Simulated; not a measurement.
# Ba_B (0) in a 54-atom cell of BP (F-43m), part 2 of 2

One charge state (0) of a substitutional impurity in BP (F-43m), run in a cell of 54 host atoms with 1 B taken out and 1 Ba put in.

Plane-wave PAW DFT, r2SCAN; relaxation and single points of a defect supercell.

So far: Starting point; Geometry, r2SCAN.

**3. Levels and charges at this geometry**

Level of this step: plane-wave PAW DFT, r2SCAN; single point of a neutral defect supercell on the structure relaxed with r2SCAN; PAW set soft_1.

This run also reports how far each state near the gap is spread, and the spin density at the nuclei.

q0_M1.point/input.yaml

```yaml
crystal:
  checkpoint: "../q0_M1.relax.run"
  host: checkpoint
basis:
  ecutwfc: 500
  xc_grid: 2
hamiltonian:
  xc: r2scan
  pseudopotentials: { kind: paw, paw: { folder: soft_1 } }
kpoints:
  mp_grid: { grid: [2, 2, 2], shift: [0.5, 0.5, 0.5] }
magnetization:
  spin_polarized: true
  initial_magnetization: 1
  spin_locking: { lock_magnetization: hard }
scf:
  occupations: { method: fixed }
  max_iter: 80
output:
  forces: true
  eigenvalues: true
  charged_corrections:
    epsilon: 9.31
    static_epsilon: 9.42
    defect_position: [0.666667, 0.333333, 0.666667]
  eigenstates: { localisation: true }
  populations: true
  efg: {}
checkpoint:
  read: "../q0_M1.relax.run"
  write: "../q0_M1.point.run"
  compress: false
  write_wavefunctions: false
  write_every: 100000
```

On the command line:

```bash
$ dft run input.yaml --threads 4 --pin off --max-ram 7536MiB --backend cpu --events-out ev --progress --plain --runs-dir out
```

Numbers of over 12 decimals in the logs are rounded to 6 here.

What it wrote:

```text
[...]
crystal.checkpoint: the structure is that of <dir>, a `relax` run, at its step 20: its result, under r2scan at a charge of 0 e; 54 atoms read, 0 with a starting moment; crystal.structure_sha256 for this input is
Ba: output.efg is read without spin–orbit coupling, which moves field gradients at and beside such atoms by some per cent and up to a factor of two; PAW files take it under magnetization.noncollinear and magnetization.spin_orbit
[...]
Crystal: 54 atoms, lattice volume = 630.129 Å³
Basis set: ecut = 500 eV, 16049 PW (Γ), exchange–correlation on 144×144×144 points (8 copies of the dense FFT grid, shifted against one another)
Bands: 166, of which v1, the nominal top of the filled ones, is band 112 counted from 1 (111 counted from 0)
Symmetry: 1 space group operations
[...]
k-points: 4 of 8 (time reversal used)
[...]
Stability of the state it starts from, as read at its close in the collinear treatment: not read, because the mixer in use, unlike msr1, does not test its closes by its own steps (another_mixer); its run was given moments
Starting moments: Σ|m| = 1 μB on 54 of 54 sites; this step starts from the density that it was given
[...]
SCF iter   1: F=—  HF=-30549.326509 eV  |F-HF|=—  |Δ(HF+E_count)|=         —  Δρ=3.61e-7 (↑3.50e-7 ↓3.61e-7)  dr2=2.66e-9  dr2_τ=1.75e-11  dr2_m=1.62e-11  M=1.000 μB ∫|m|=1.122 μB  β_m=1.20  ethr=3.78e-12  ⟨swp⟩=3.5  Hψ=3118  notcnv=0
[...]
SCF iter   2: F=-30549.326509 eV  HF=-30549.326509 eV  |F-HF|=3.57e-10  |Δ(HF+E_count)|=  4.69e-10  Δρ=2.68e-7 (↑2.65e-7 ↓2.68e-7)  dr2=1.50e-9  dr2_τ=9.77e-12  dr2_m=1.29e-12  M=1.000 μB ∫|m|=1.122 μB  ethr=1.19e-12  ⟨swp⟩=2.0  Hψ=1806  notcnv=0
SCF 1 converged in 2 iterations: F = -30549.326509 eV  dr2 = 1.50e-9
[...]
this state was not tested for a lower state beside it, because the mixer in use, unlike msr1, does not test its closes by its own steps (another_mixer; see scf.mixing.algorithm and scf.lower_state_search)
SCF converged after 2 iterations
Magnetization: 1.0000 μB (112.0000 up, 111.0000 down)
Absolute magnetization: 1.1250 μB (∫|ρ↑−ρ↓|, with the PAW one-centre terms)
[...]
Per-site moments (μB) at R_I (Å): [(0.00149302, 0.808846), (0.00472979, 0.788252), (0.000605973, 0.807342), [... 51 left out ...]
Free energy (F): -30549.326509 eV
[...]
Internal energy: -30549.326509 eV  (E = F + TS)
E sigma→0 (E₀):  -30549.326509 eV
Fermi energy:    10.481015 (↑ 10.547348, ↓ 10.368728) eV
[...]
--- Forces (eV/Å), atoms counted from 1 ---
  atom   1  B     -0.00043431    -0.00027683     0.00006228
  atom   2  P      0.00028776    -0.00067737    -0.00326920
  [... 8 atoms left out ...]
  atom  11  B     -0.00233767     0.00125116     0.00103978
  [... 10 atoms left out ...]
  atom  22  P      0.00024210     0.00126134     0.00375308
  [... 1 atom left out ...]
  atom  24  P      0.00286886     0.00389732    -0.00149780
  atom  25  B      0.00162164    -0.00018929    -0.00085150
  [... 2 atoms left out ...]
  atom  28  P      0.00061973    -0.00185711     0.00124926
  [... 8 atoms left out ...]
  atom  37  B      0.00055971     0.00053222    -0.00052844
  [... 2 atoms left out ...]
  atom  40  P      0.00065159    -0.00249188     0.00055912
  [... 2 atoms left out ...]
  atom  43  B      0.00090604     0.00039932    -0.00053227
  [... 3 atoms left out ...]
  atom  47  Ba    -0.00611702    -0.00519156     0.00284954
  [... 5 atoms left out ...]
  atom  53  B      0.00145111    -0.00110288    -0.00024198
  [... 1 atom left out ...]
  max |Σ_I F_I| component: 1.34e-3 eV/Å
--- PAW observables at the nuclei: V_zz in 10²¹ V/m², potentials from the cell's mean, atoms counted from 1 ---
  [... 20 lines on atoms farther from the defect left out ...]
  atom  11  B  V_zz =    +0.320701   η = 0.5336   by run symmetry: allowed
            electrostatic potential = -326.835903 V   contact ρ = 485.210178 e/Å³   contact ρ_s (e/Å³): all electrons +0.083138, valence +0.096042
  [... 20 lines on atoms farther from the defect left out ...]
  atom  22  P  V_zz =    -6.721034   η = 0.1653   by run symmetry: allowed
[...]
atom  24  P  V_zz =    -8.715592   η = 0.0063   by run symmetry: allowed
[...]
atom  25  B  V_zz =    -0.285575   η = 0.6448   by run symmetry: allowed
[...]
atom  28  P  V_zz =    -5.271717   η = 0.2770   by run symmetry: allowed
[...]
atom  37  B  V_zz =    -0.284718   η = 0.6462   by run symmetry: allowed
[...]
atom  40  P  V_zz =    -5.295072   η = 0.2744   by run symmetry: allowed
[...]
atom  43  B  V_zz =    -0.322867   η = 0.3688   by run symmetry: allowed
[...]
atom  47  Ba V_zz =    -8.613715   η = 0.2048   by run symmetry: allowed
[...]
atom  53  B  V_zz =    +0.320216   η = 0.5333   by run symmetry: allowed
[...]
--- Band table (eV; the first three rows and the last of 8) ---
[...]
[... further k-points left out ...]
--- Löwdin populations: 54 sites ---
  site symbol       q [e]    m [muB]
     0      B      3.6408     0.0033
     1      P      4.2275     0.0032
  [... 8 atoms left out ...]
    10      B      3.7094     0.0368
  [... 10 atoms left out ...]
    21      P      4.6556     0.0901
  [... 1 atom left out ...]
    23      P      4.8192     0.0011
    24      B      3.6749     0.0213
  [... 2 atoms left out ...]
    27      P      4.6377     0.1830
  [... 8 atoms left out ...]
    36      B      3.6749     0.0214
  [... 2 atoms left out ...]
    39      P      4.6378     0.1817
  [... 2 atoms left out ...]
    42      B      3.6803     0.0175
  [... 3 atoms left out ...]
    46     Ba      8.0689     0.0142
  [... 5 atoms left out ...]
    52      B      3.7092     0.0369
  [... 1 atom left out ...]
  spilling = 0.010826 (of n_electrons = 223.000000)
```

Run time: 22 s. Hardware: 4 threads of Intel Xeon 6975P-C (Granite Rapids), shared host; peak memory 3.1 GiB.

States next to the filling edge at the first k-point, on the run's own zero (eigenstates.tsv). The participation number counts the atoms that a state is spread over, of 54; bands count from 0.

```csv
spin,band,energy (eV),occupation,participation,largest share on,share
down,105,8.708,1.00,41.8,B5,0.04
down,106,8.867,1.00,18.1,P24,0.15
down,107,9.024,1.00,43.6,P28,0.04
down,108,9.247,1.00,49.3,P28,0.03
down,109,9.955,1.00,17.5,P22,0.17
down,110,10.134,1.00,25.8,P24,0.11
down,111,10.415,0.00,22.1,P28,0.11
down,112,11.605,0.00,50.6,P20,0.03
down,113,11.618,0.00,48.3,P28,0.03
down,114,11.673,0.00,48.2,P22,0.04
down,115,11.916,0.00,44.6,P48,0.04
up,106,8.695,1.00,25.1,P40,0.10
up,107,8.990,1.00,39.9,P24,0.08
up,108,9.187,1.00,48.1,P40,0.04
up,109,9.793,1.00,14.6,P22,0.21
up,110,10.037,1.00,17.5,P24,0.19
up,111,10.095,1.00,22.9,P28,0.11
up,112,11.591,0.00,50.6,P20,0.03
up,113,11.593,0.00,48.5,P40,0.03
up,114,11.641,0.00,48.0,P22,0.04
up,115,11.903,0.00,44.8,P48,0.04
up,116,11.927,0.00,43.7,P38,0.03
```

Valence electrons by atom (Löwdin), nearest atoms first, with the excess over far atoms of the same element, which can also hold differences between inequivalent host sites (the log counts sites from 0):

```csv
atom,distance from the centre (Å),electrons,excess
Ba47,0.56,8.069,-
P24,2.18,4.819,0.556
P28,2.75,4.638,0.374
P40,2.75,4.638,0.374
P22,2.83,4.656,0.392
B43,3.23,3.680,0.040
B25,3.23,3.675,0.035
B37,3.23,3.675,0.035
```

The largest moments in the atoms' spheres: P28 0.06, P40 0.06, B5 0.03, B35 0.03, P22 0.03, B41 0.03 μB.

Isotropic hyperfine couplings from the contact spin densities (Fermi contact term with core polarisation, no dipolar part), the largest:

```csv
atom,isotope,distance from the centre (Å),contact spin density (e/Å³),A (MHz)
P28,31P,2.75,1.17,312.8
P40,31P,2.75,1.16,312.1
P22,31P,2.83,0.646,173.3
P32,31P,4.92,0.222,59.6
P2,31P,4.92,0.222,59.5
P20,31P,4.91,0.197,52.8
P4,31P,4.94,0.137,36.8
P34,31P,4.94,0.137,36.7
B5,11B,3.24,0.161,34.3
B35,11B,3.24,0.161,34.2
```

From the caveats of place-levels on the r2SCAN run of this state at a 2×2×2 shifted mesh, each cut to its opening words:

- charge 0 (1 μB): flagged: stability check not made

**4. What came out**

- charge: 0
- total moment: 1.00 μB, locked in the input
- energy gained in the first finished relaxation of this state as set up: 22.79 eV, from the randomly displaced start
- largest displacement from the ideal sites: 0.86 Å
- neighbours of Ba47: P 2.66, P 2.66, P 2.66, P 2.74, B 2.81, B 2.84, B 2.85 Å
- move of Ba47 off its site: 0.56 Å
- states at the filling edge: highest filled above lowest empty

**Reading.** At charge 0 the cell relaxes by 22.79 eV from its start (a figure that depends in part on that start) in its first finished relaxation; after the last one (r2SCAN) atoms stand up to 0.86 Å from the ideal sites. place-levels (r2SCAN) holds charge 0 at 1 μB, and puts (+1/0) at 0.51 eV and (0/−1) at 1.04 eV above the valence top, with a gap of 1.41 eV. The energy fell by 22.793 eV from the randomly displaced start; against the sites as typed, P22 ends farthest off, by 0.86 Å, once the mean shift is taken out. Under r2SCAN at a 2×2×2 shifted mesh, the highest filled level lies above the lowest empty one, over k-points or spin channels, which fixed occupations don't describe. Under r2SCAN the spin or a carrier reads as spread out; as far as it is, those hyperfine couplings shrink as the cell grows and aren't those of a centre alone. Limits: r2SCAN makes the gap too small and tends to spread out bound carriers; spin–orbit coupling, which can matter with heavy atoms, is left out.

[Logs are printed without paths, hosts, clocks, repeated set-up lines and the standing remarks that a program may print on its own settings, such as how far it seeks lower states.]

[Hosts, paths, dates, database ids (printed as entryN), source tags and the programs' standing remarks are cut or masked in the printed files.]

[A defect's name tells the site on which it was built; relaxed atoms can leave that site.]

[For some hosts the program warned that the k-mesh of the response run may be too coarse for force constants and the static dielectric constant; such warnings are not shown here.]
